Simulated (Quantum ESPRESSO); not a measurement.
# Bands by layer and vacuum level of monolayer CdCl2, part 2 of 2

Wanted: the bands by layer, the work function or ionisation potential, and valence spectra of monolayer CdCl2. Spin–orbit coupling is left out of the bands unless a step names it.

Quantum ESPRESSO 7.5; DFT, PBEsol, plane waves, ultrasoft GBRV pseudopotentials, scalar-relativistic.

So far. Step 2 (The crystal that the slab is cut from): At this level the gap is 2.83 eV on the k-mesh of the self-consistent run, which can miss the band edges.

## (7) Bands by layer

The bands are solved at chosen points on the fixed potential, and their plane-wave coefficients give each state's share by layer.

File bands.in:

```
&control
  calculation = 'bands'
  prefix = 'pes'
  outdir = './tmp'
  pseudo_dir = './pp'
  verbosity = 'high'
/
&system
  ibrav = 0
  nat = 3
  ntyp = 2
  ecutwfc = 40.0
  ecutrho = 200.0
  occupations = 'smearing'
  nbnd = 21
  smearing = 'fd'
  degauss = 0.00147
/
&electrons
  conv_thr = 1.8e-08
  mixing_beta = 0.3
  electron_maxstep = 120
  mixing_mode = 'local-TF'
  diago_full_acc = .true.
/
ATOMIC_SPECIES
Cl 35.4500 cl_pbesol_v1.4.uspp.F.UPF
Cd 112.4140 cd_pbesol_v1.uspp.F.UPF
CELL_PARAMETERS angstrom
 3.892983580 -0.000029610 0.000000000
 0.006179200 3.891598610 0.000000000
 0.000000000 0.000000000 17.820760460
ATOMIC_POSITIONS crystal
Cl 0.338850960 0.169149410 0.584808050
Cd 0.839340730 0.166960780 0.499961900
Cl 0.835012190 0.667192940 0.415102280
K_POINTS crystal
48
 0.50000000 0.50000000 0.00000000 1
 0.47500000 0.47500000 0.00000000 1
 0.45000000 0.45000000 0.00000000 1
 0.42500000 0.42500000 0.00000000 1
 0.40000000 0.40000000 0.00000000 1
 0.37500000 0.37500000 0.00000000 1
 ! [... 40 more points ...]
 0.50000000 0.42857143 0.00000000 1
 0.50000000 0.46428571 0.00000000 1
```

Run with:

```sh
$ OMP_NUM_THREADS=1 mpirun -n 4 pw.x -nk 4 -in bands.in > bands.out
```

The job ended after 31 s (4 MPI ranks of Intel Xeon Platinum 8488C (Sapphire Rapids), shared host; 2 min of CPU time).

A(k,E), total over k along the path and E. Zero: valence-band maximum.

Ten even steps from '0' (0.01 eV⁻¹) to '9' (4.35 eV⁻¹), each cell a mean:
```
651000000220002300000000000156
333210000013331000000000012333
000023100000000000000002320000
000000131000000001333321000000
000000002310000232000000000000
000000000023332000000000000000
000000000000000000000000000000
000000000000000000000000000000
000000000000000000000000000000
000000000000000000000000000000
000000000000000000000000000000
000000000011211110000000000000
000012467888788765544444310000
667788654456665678999998799766
887654566642224421000012444688
333333210000000023333333344433
000000012333333210000000000000
112233321000000123210000111111
221100000000000000023333221222
000000000000000000000000000000
000000000000000000000000000000
000000000000000000000000000000
```
Columns: k along the path (Å⁻¹) from 0 to 2.75; rows upwards: E (eV) from -5.45 to 6.72.

A(k,E), top over k along the path and E. Zero: valence-band maximum.

Ten even steps from '_' (0.00 eV⁻¹) to '@' (1.50 eV⁻¹), each cell a mean:
```
==--..____________::::______::--______________________..--==
::::::..____________..------..______________________..::::::
________..::..________________________________..::..________
____________..::____________________..........______________
________________..::__________......________________________
____________________..::::::..______________________________
____________________________________________________________
____________________________________________________________
____________________________________________________________
____________________________________________________________
____________________________________________________________
____________________....::::................________________
________..::++##%%%%@@@@%%%%%%%%############%%%%**::..______
**####%%%%%%**++====++******========++==========++@@@@@@####
####****++====******==::::--====::____________....::--++**##
------------::..________________::----::::::::::::----------
______________....::::::::::::::..__________________________
__....::::::::::..____________..::----..________..........__
::....________________________________--========--::::::::::
____________________________________________________________
____________________________________________________________
____________________________________________________________
```
Columns: k along the path (Å⁻¹) from 0 to 2.75; rows upwards: E (eV) from -5.45 to 6.72.

A(k,E), middle over k along the path and E. Zero: valence-band maximum.

Ten even steps from '0' (0.00 eV⁻¹) to '9' (0.75 eV⁻¹), each cell a mean:
```
983100000110001100000000001389
777520000001110000000000025777
000145300000000000000014641000
000000351000000002556652000000
000000003410001453000000000000
000000000034443100000000000000
000000000000000000000000000000
000000000000000000000000000000
000000000000000000000000000000
000000000000000000000000000000
000000000000000000000000000000
000000000000000000000000000000
000001122233332222111111000000
223344322233333334455555455322
886644344321112210000001224688
111222100000000013333333332111
000000012444444310000000000000
112344432100000133310000112211
432100000000000000023333322234
000000000000000000000000000000
000000000000000000000000000000
000000000000000000000000000000
```
Columns: k along the path (Å⁻¹) from 0 to 2.75; rows upwards: E (eV) from -5.45 to 6.72.

Peaks of A(k,E) at the labelled points: for each region the eleven nearest the zero at most, each over 6 % of that point's highest, and the highest may be left out; weight and spread sum the levels within three half widths or 0.3 eV, so near peaks share levels. Peaks of the spectral function, the first 40 of 55 rows:

```
point  weight on  E (eV)  A (1/eV)  weight near the peak  rms spread of levels (eV)
    M      total   -3.35     4.011                     1                          0
    M      total   -1.95     4.105                     1                          0
    M      total   -1.23     8.598                     3                       0.11
    M      total   -0.99     6.235                     4                       0.15
    M      total   -0.91      5.93                     2                      0.056
    M      total    5.97     4.045                     1                          0
    M      total    6.69     8.007                     2                      0.001
    M        top   -3.35     1.047                  0.26                          0
    M        top   -1.95     1.544                 0.379                          0
    M        top   -1.23      2.36                 0.905                      0.114
    M        top   -0.99     2.298                 1.303                      0.149
    M        top   -0.91     2.265                 0.775                      0.056
    M        top    5.97     0.919                 0.227                          0
    M        top    6.69     1.892                 0.473                      0.001
    M     middle   -3.35     1.013                 0.254                          0
    M     middle   -1.95     0.226                  0.05                          0
    M     middle   -1.23     1.697                 0.494                      0.083
    M     middle    5.97     1.453                 0.362                          0
    M     middle    6.69     2.166                  0.54                      0.001
    Γ      total   -2.53     4.015                     1                          0
    Γ      total   -0.97     8.091                     2                      0.002
    Γ      total   -0.47     4.368                     1                          0
    Γ      total   -0.01     8.119                     2                      0.001
    Γ      total    3.67     3.992                     1                          0
    Γ      total    5.99     3.955                     1                          0
    Γ        top   -2.53     1.038                 0.258                          0
    Γ        top   -0.97     2.899                 0.718                      0.002
    Γ        top   -0.47     1.332                 0.297                          0
    Γ        top   -0.01     3.233                 0.801                      0.001
    Γ        top    3.67     0.893                 0.223                          0
    Γ        top    5.99     1.286                 0.326                          0
    Γ     middle   -2.53     0.951                 0.238                          0
    Γ     middle   -0.97     0.686                 0.169                      0.002
    Γ     middle   -0.47     0.518                 0.125                          0
    Γ     middle   -0.01     0.368                 0.087                      0.001
    Γ     middle    3.67      0.98                 0.246                          0
    Γ     middle    5.99     0.368                 0.093                          0
    X      total   -3.45      3.98                     1                          0
    X      total   -1.97      4.03                     1                          0
    X      total   -0.81     5.378                     3                      0.101
```

States with weight above 0.08 nearest the zero at M of the zone, within the window kept, -3.4 to 6.8 eV (levels that the program groups as degenerate share a row):

```csv
E (eV),"weight, total","weight, top","weight, middle"
-3.35,1.00,0.26,0.25
-1.95,1.00,0.38,0.05
-1.24,1.00,0.17,0.21
-1.23,1.00,0.36,0.21
-1.00,1.00,0.38,0.07
-0.89,1.00,0.40,0.03
5.98,1.00,0.23,0.36
6.69,1.00,0.33,0.27
6.70,1.00,0.14,0.27
```

States with weight above 0.08 nearest the zero at Γ of the zone, within the window kept, -3.4 to 6.8 eV (levels that the program groups as degenerate share a row):

```
E (eV)  weight, total  weight, top  weight, middle
 -2.52           1.00         0.26            0.24
 -0.96           1.00         0.41            0.08
 -0.96           1.00         0.30            0.08
 -0.46           1.00         0.30            0.12
  0.00           1.00         0.25            0.04
  0.00           1.00         0.55            0.04
  3.67           1.00         0.22            0.25
  5.99           1.00         0.33            0.09
```

States with weight above 0.08 nearest the zero at X of the zone, within the window kept, -3.4 to 6.8 eV (levels that the program groups as degenerate share a row):

| E (eV) | weight, total | weight, top | weight, middle |
| --- | --- | --- | --- |
| -3.44 | 1.00 | 0.47 | 0.20 |
| -1.96 | 1.00 | 0.26 | 0.18 |
| -0.81 | 1.00 | 0.17 | 0.12 |
| -0.66 | 1.00 | 0.27 | 0.09 |
| -0.57 | 1.00 | 0.01 | 0.08 |
| -0.07 | 1.00 | 0.79 | 0.04 |
| 4.89 | 1.00 | 0.17 | 0.31 |

## (8) Results

```
ionisation potential          : 7.87 eV
electron affinity (Kohn–Sham) : 4.20 eV
```

In words: The valence top of monolayer CdCl2 lies 7.87 eV below the vacuum and the lowest empty level 4.20 eV. The gap on the path is direct at Γ. The scalar-relativistic gap is 0.84 eV wider than in the crystal as given, the usual direction, since the bands that disperse along the stacking narrow in few sheets; relaxation of the sheet may add to it. At 21.2 eV the valence spectrum has its highest listed peaks within 10.8 eV at 0.7 eV (Cl 3p) and 1.7 eV (Cl 3p). At 1486.7 eV the valence spectrum has its highest listed peak within 13 eV at 6.2 eV (Cd 4d). The shell named is the one with most of the intensity, cross sections included, not always the one with most states there. In the main run, from 1486.7 eV towards hard X-rays the Cl 3s share grows by 29 points, as its cross section falls more slowly with photon energy than those of the shells it gains on. The structure comes from a computed Materials Project entry, not from a measurement. Semilocal functionals put filled localised shells such as Cd 4d too near the top of the filled states. Spin–orbit coupling is left out, which matters for the heavy atoms here. The affinity uses the Kohn–Sham gap, which is too small, so the true affinity is lower and the true ionisation potential usually higher.

[Logs are printed without paths, hosts, clocks, repeated set-up lines and the standing remarks that a program may print on its own settings, such as how far it seeks lower states.]

[Hosts, paths, dates, database ids (printed as entryN), source tags and the programs' standing remarks are cut or masked in the printed files.]

[Maps of the electrostatic potential energy from the unnamed code leave out the sawtooth potential of an applied field or a dipole correction, so their vacuum need not be flat; work functions include it.]
